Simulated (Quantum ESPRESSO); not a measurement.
# Magnetic state of FeSb2 from several starts

Aim: find out which collinear order of FeSb2 costs least.

Program: Quantum ESPRESSO 7.5. Level of theory: PBE; plane waves with GBRV 1.5 PBE potentials, no spin-orbit coupling. Results are calculated unless marked as measured.

## (1) Starting point

The structure is orthorhombic, space group Pnnm (No. 58). The conventional cell has a = 5.823 Å, b = 6.523 Å, c = 3.194 Å, α = 90.00°, β = 90.00°, γ = 90.00°. Nearest to Fe lie 6 Sb at 2.57 to 2.59 Å. Nearest to Sb lie 3 Fe at 2.57 to 2.59 Å. Farther neighbours are not listed.

The cell comes from the Crystallography Open Database.

## (2) Start 1: ferro ++

The signs are those of the starting moments on the seeded atoms, the atoms that are given a moment.

The input, pw.in:

```
&CONTROL
  calculation = 'scf'
  prefix = 'pwscf'
  outdir = './tmp'
  pseudo_dir = './pseudo'
  disk_io = 'nowf'
/
&SYSTEM
  ibrav = 0
  celldm(1) = 8
  nat = 6
  ntyp = 2
  ecutwfc = 40
  ecutrho = 280
  nbnd = 61
  occupations = 'smearing'
  smearing = 'fd'
  degauss = 0.00367493
  nspin = 2
  starting_magnetization(1) = 0.175
  starting_magnetization(2) = 0
/
&ELECTRONS
  conv_thr = 1.2d-08
  electron_maxstep = 150
  mixing_beta = 0.3
/
ATOMIC_SPECIES
Fe     55.8450 fe_pbe_v1.5.uspp.F.UPF
Sb    121.7600 sb_pbe_v1.4.uspp.F.UPF
CELL_PARAMETERS alat
   1.3754844029620    0.0000000000000    0.0000000000000
   0.0000000000000    1.5408354388667    0.0000000000000
   0.0000000000000    0.0000000000000    0.7544731552568
ATOMIC_POSITIONS crystal
Fe      0.0000000000    0.0000000000    0.0000000000
Fe      0.5000000000    0.5000000000    0.5000000000
Sb      0.1882000000    0.6437000000    0.0000000000
Sb      0.8118000000    0.3563000000    0.0000000000
Sb      0.6882000000    0.8563000000    0.5000000000
Sb      0.3118000000    0.1437000000    0.5000000000
K_POINTS automatic
6 6 10 0 0 0
```

On the command line:

```sh
$ OMP_NUM_THREADS=1 mpirun -n 4 pw.x -nk 4 -in pw.in > pw.out
```

The log of the run:

```text
Program PWSCF v.7.5 starts

     Message from routine setup:
     using ibrav=0 with symmetry is DISCOURAGED, use correct ibrav instead

     K-points division:     npool     =       4
     Subspace diagonalization in iterative solution of the eigenvalue problem:

     G-vector sticks info
     --------------------
     sticks:   dense  smooth     PW     G-vecs:    dense   smooth      PW
     Sum        3011    1725    523                64755    28005    4711

     Using Slab Decomposition

     bravais-lattice index     =            0
     lattice parameter (alat)  =       8.0000  a.u.
     unit-cell volume          =     818.7017 (a.u.)^3
     number of atoms/cell      =            6
     number of atomic types    =            2
     number of electrons       =        92.00
     number of Kohn-Sham states=           61
     kinetic-energy cutoff     =      40.0000  Ry
     charge density cutoff     =     280.0000  Ry
     scf convergence threshold =      1.2E-08
     mixing beta               =       0.3000
     number of iterations used =            8  plain     mixing
     Exchange-correlation=  SLA  PW   PBX  PBC
                           (   1   4   3   4   0   0   0)

     celldm(1)=   8.000000  celldm(2)=   0.000000  celldm(3)=   0.000000
     celldm(4)=   0.000000  celldm(5)=   0.000000  celldm(6)=   0.000000

     crystal axes: (cart. coord. in units of alat)
               a(1) = (   1.375484   0.000000   0.000000 )
               a(2) = (   0.000000   1.540835   0.000000 )
               a(3) = (   0.000000   0.000000   0.754473 )

     reciprocal axes: (cart. coord. in units 2 pi/alat)
               b(1) = (  0.727017  0.000000  0.000000 )
               b(2) = (  0.000000  0.648999  0.000000 )
               b(3) = (  0.000000  0.000000  1.325428 )

     PseudoPot. # 1 for Fe read from file:
     fe_pbe_v1.5.uspp.F.UPF
     Pseudo is Ultrasoft + core correction, Zval = 16.0
     Generated by new atomic code, or converted to UPF format
     Using radial grid of  861 points,  6 beta functions with:
                l(1) =   0
                l(2) =   0
                l(3) =   1
                l(4) =   1
                l(5) =   2
                l(6) =   2
     Q(r) pseudized with  8 coefficients,  rinner =    1.000   1.000   1.000
                                                       1.000   1.000

     PseudoPot. # 2 for Sb read from file:
     sb_pbe_v1.4.uspp.F.UPF
     Pseudo is Ultrasoft + core correction, Zval = 15.0
     Generated by new atomic code, or converted to UPF format
     Using radial grid of  891 points,  6 beta functions with:
                l(1) =   0
                l(2) =   0
                l(3) =   1
                l(4) =   1
                l(5) =   2
                l(6) =   2
     Q(r) pseudized with  8 coefficients,  rinner =    1.350   1.350   1.350
                                                       1.350   1.350

     atomic species   valence    mass     pseudopotential
     Fe               16.00    55.84500     Fe( 1.00)
     Sb               15.00   121.76000     Sb( 1.00)

     Starting magnetic structure
     atomic species   magnetization
     Fe              0.175
     Sb              0.000

      8 Sym. Ops., with inversion, found ( 4 have fractional translation)

   Cartesian axes

     site n.     atom                  positions (alat units)
         1        Fe     tau(   1) = (   0.0000000   0.0000000   0.0000000  )
         2        Fe     tau(   2) = (   0.6877422   0.7704177   0.3772366  )
         3        Sb     tau(   3) = (   0.2588662   0.9918358   0.0000000  )
         4        Sb     tau(   4) = (   1.1166182   0.5489997   0.0000000  )
         5        Sb     tau(   5) = (   0.9466084   1.3194174   0.3772366  )
         6        Sb     tau(   6) = (   0.4288760   0.2214181   0.3772366  )

     number of k points=    96  Fermi-Dirac smearing, width (Ry)=  0.0037
                       cart. coord. in units 2pi/alat
        k(    1) = (   0.0000000   0.0000000   0.0000000), wk =   0.0027778
        k(    2) = (   0.0000000   0.0000000   0.1325428), wk =   0.0055556
        k(    3) = (   0.0000000   0.0000000   0.2650856), wk =   0.0055556
        k(    4) = (   0.0000000   0.0000000   0.3976285), wk =   0.0055556
        k(    5) = (   0.0000000   0.0000000   0.5301713), wk =   0.0055556
        [... 91 further k-points ...]

     Dense  grid:    64755 G-vectors     FFT dimensions: (  60,  72,  36)

     Smooth grid:    28005 G-vectors     FFT dimensions: (  48,  50,  30)

     Check: negative core charge=   -0.000018
     Generating pointlists ...
     new r_m :   0.2504 (alat units)  2.0030 (a.u.) for type    1
     new r_m :   0.2504 (alat units)  2.0030 (a.u.) for type    2

     Initial potential from superposition of free atoms

     starting charge      85.9999, renormalised to      92.0000
     Starting wfcs are   62 randomized atomic wfcs

     Self-consistent Calculation

     iteration #  1     ecut=    40.00 Ry     beta= 0.30
     Davidson diagonalization with overlap
     ethr =  1.00E-02,  avg # of iterations =  6.3

     total energy              =   -1237.98432230 Ry
     estimated scf accuracy    <      12.11882480 Ry

     total magnetization       =     2.50 Bohr mag/cell
     absolute magnetization    =     4.03 Bohr mag/cell

     iteration #  2     ecut=    40.00 Ry     beta= 0.30
     Davidson diagonalization with overlap
     ethr =  1.00E-02,  avg # of iterations =  3.0

     total energy              =   -1238.88109119 Ry
     estimated scf accuracy    <      20.97161216 Ry

     total magnetization       =     0.34 Bohr mag/cell
     absolute magnetization    =     0.51 Bohr mag/cell

     iteration #  3     ecut=    40.00 Ry     beta= 0.30
     Davidson diagonalization with overlap
     ethr =  1.00E-02,  avg # of iterations =  2.0

     total energy              =   -1240.34718317 Ry
     estimated scf accuracy    <       0.89240641 Ry

     total magnetization       =     2.28 Bohr mag/cell
     absolute magnetization    =     3.86 Bohr mag/cell

     [... further iterations left out ...]

     iteration # 16     ecut=    40.00 Ry     beta= 0.30
     Davidson diagonalization with overlap
     ethr =  2.77E-10,  avg # of iterations =  3.9

     total energy              =   -1240.49619437 Ry
     estimated scf accuracy    <       0.00000009 Ry

     total magnetization       =     1.60 Bohr mag/cell
     absolute magnetization    =     2.43 Bohr mag/cell

     iteration # 17     ecut=    40.00 Ry     beta= 0.30
     Davidson diagonalization with overlap
     ethr =  9.84E-11,  avg # of iterations =  2.7

     total energy              =   -1240.49619413 Ry
     estimated scf accuracy    <       0.00000005 Ry

     total magnetization       =     1.60 Bohr mag/cell
     absolute magnetization    =     2.43 Bohr mag/cell

     iteration # 18     ecut=    40.00 Ry     beta= 0.30
     Davidson diagonalization with overlap
     ethr =  5.91E-11,  avg # of iterations =  3.9

     total energy              =   -1240.49619446 Ry
     estimated scf accuracy    <       0.00000001 Ry

     total magnetization       =     1.61 Bohr mag/cell
     absolute magnetization    =     2.44 Bohr mag/cell

     iteration # 19     ecut=    40.00 Ry     beta= 0.30
     Davidson diagonalization with overlap
     ethr =  1.56E-11,  avg # of iterations =  3.9

     Magnetic moment per site  (integrated on atomic sphere of radius R)
     atom   1 (R=0.250)  charge= 14.6929  magn=  0.9910
     atom   2 (R=0.250)  charge= 14.6929  magn=  0.9910
     atom   3 (R=0.250)  charge= 11.8815  magn= -0.0380
     atom   4 (R=0.250)  charge= 11.8815  magn= -0.0380
     atom   5 (R=0.250)  charge= 11.8815  magn= -0.0380
     atom   6 (R=0.250)  charge= 11.8815  magn= -0.0380

     End of self-consistent calculation

     Number of k-points >= 100: set verbosity='high' to print the bands.

     the Fermi energy is    13.6876 ev

!    total energy              =   -1240.49619469 Ry
     estimated scf accuracy    <          5.0E-09 Ry
     smearing contrib. (-TS)   =      -0.00426515 Ry
     internal energy E=F+TS    =   -1240.49192954 Ry

     The total energy is F=E-TS. E is the sum of the following terms:
     one-electron contribution =    -592.78870596 Ry
     hartree contribution      =     353.00477527 Ry
     xc contribution           =    -234.98521741 Ry
     ewald contribution        =    -765.72278144 Ry

     total magnetization       =     1.60 Bohr mag/cell
     absolute magnetization    =     2.43 Bohr mag/cell

     convergence has been achieved in  19 iterations

=------------------------------------------------------------------------------=
   JOB DONE.
=------------------------------------------------------------------------------=
```

Run time: 5.6 min. Hardware: 4 MPI ranks of Arm Neoverse V2, shared host; peak memory 1.1 GiB; 23 min of CPU time.

Spin moment in the atom's sphere by atom:

```tsv
atom	spin moment in the atom's sphere (μB)
Fe1	0.991
Fe2	0.991
Sb3	-0.038
Sb4	-0.038
Sb5	-0.038
Sb6	-0.038
```

This step gave:

| Item | Value |
| --- | --- |
| smearing term TS | 0.05803 eV |
| magnetization | 1.604 μB |
| absolute magnetization | 2.433 μB |
| final state | ferromagnetic |

Spin density in the ab plane at fractional z = 0.000, with atoms of Fe and Sb within 0.2 Å of it.

Ten even steps from '0' (0.0 e/Å³) to '9' (1.8 e/Å³), each cell a mean:
```
6200000000000014
1000000000000000
0000000000000000
0000000000000000
0000000000000000
0000000000000000
0000000000000000
0000000000000000
0000000000000000
0000000000000000
0000000000000000
0000000000000000
0000000000000000
0000000000000000
0000000000000000
3100000000000001
9400000000000017
```
Columns run along a (5.8 Å), rows up along b (6.5 Å). Atoms in or near the plane, at fractional coordinates: Fe at (0.00, 0.00), Sb at (0.19, 0.64), Sb at (0.81, 0.36).

Valence density in the ab plane at fractional z = 0.000, with atoms of Fe and Sb within 0.2 Å of it. It is the smooth field of the valence electrons, not physical close to the nuclei.

Values in e/Å³, 17 rows by 16 columns, each cell a mean:
```
19  7  1  0  0  0  0  0  0  0  0  0  0  0  2 14
 3  1  0  0  0  0  0  0  0  0  0  0  0  0  1  2
 0  0  0  0  0  0  0  0  0  0  0  0  0  0  0  0
 0  1  1  1  1  0  0  0  0  0  0  0  0  0  0  0
 0  1  4  6  3  1  0  0  0  0  0  0  0  0  0  0
 1  3 11 14  7  1  0  0  0  0  0  0  0  0  0  0
 1  2  9 11  6  1  0  0  0  0  0  0  0  0  0  0
 0  1  2  3  2  1  0  0  0  0  0  0  0  0  0  0
 0  0  0  0  0  0  0  0  0  0  0  0  1  1  1  0
 0  0  0  0  0  0  0  0  0  0  0  2  5  7  3  1
 0  0  0  0  0  0  0  0  0  0  1  3 11 14  7  1
 0  0  0  0  0  0  0  0  0  0  0  2  8 11  5  1
 0  0  0  0  0  0  0  0  0  0  0  1  2  3  1  1
 0  0  0  0  0  0  0  0  0  0  0  0  0  1  1  0
 1  1  0  0  0  0  0  0  0  0  0  0  0  0  0  1
 9  3  1  0  0  0  0  0  0  0  0  0  0  0  1  6
22 10  1  0  0  0  0  0  0  0  0  0  0  0  3 19
```
Columns run along a (5.8 Å), rows up along b (6.5 Å). Atoms in or near the plane, at fractional coordinates: Fe at (0.00, 0.00), Sb at (0.19, 0.64), Sb at (0.81, 0.36).

(Part 1 of 3 ends here.)

[Logs and program files are shortened in this print: banners, set-up blocks, solver, clock and traceback lines can be left out without a mark of their own.]

[Logs are printed without paths, hosts, clocks, repeated set-up lines and the standing remarks that a program may print on its own settings, such as how far it seeks lower states.]

[Hosts, paths, dates, database ids (printed as entryN), source tags and the programs' standing remarks are cut or masked in the printed files.]

[Where a cell is said to come from a database of computed structures, the database is the Materials Project.]
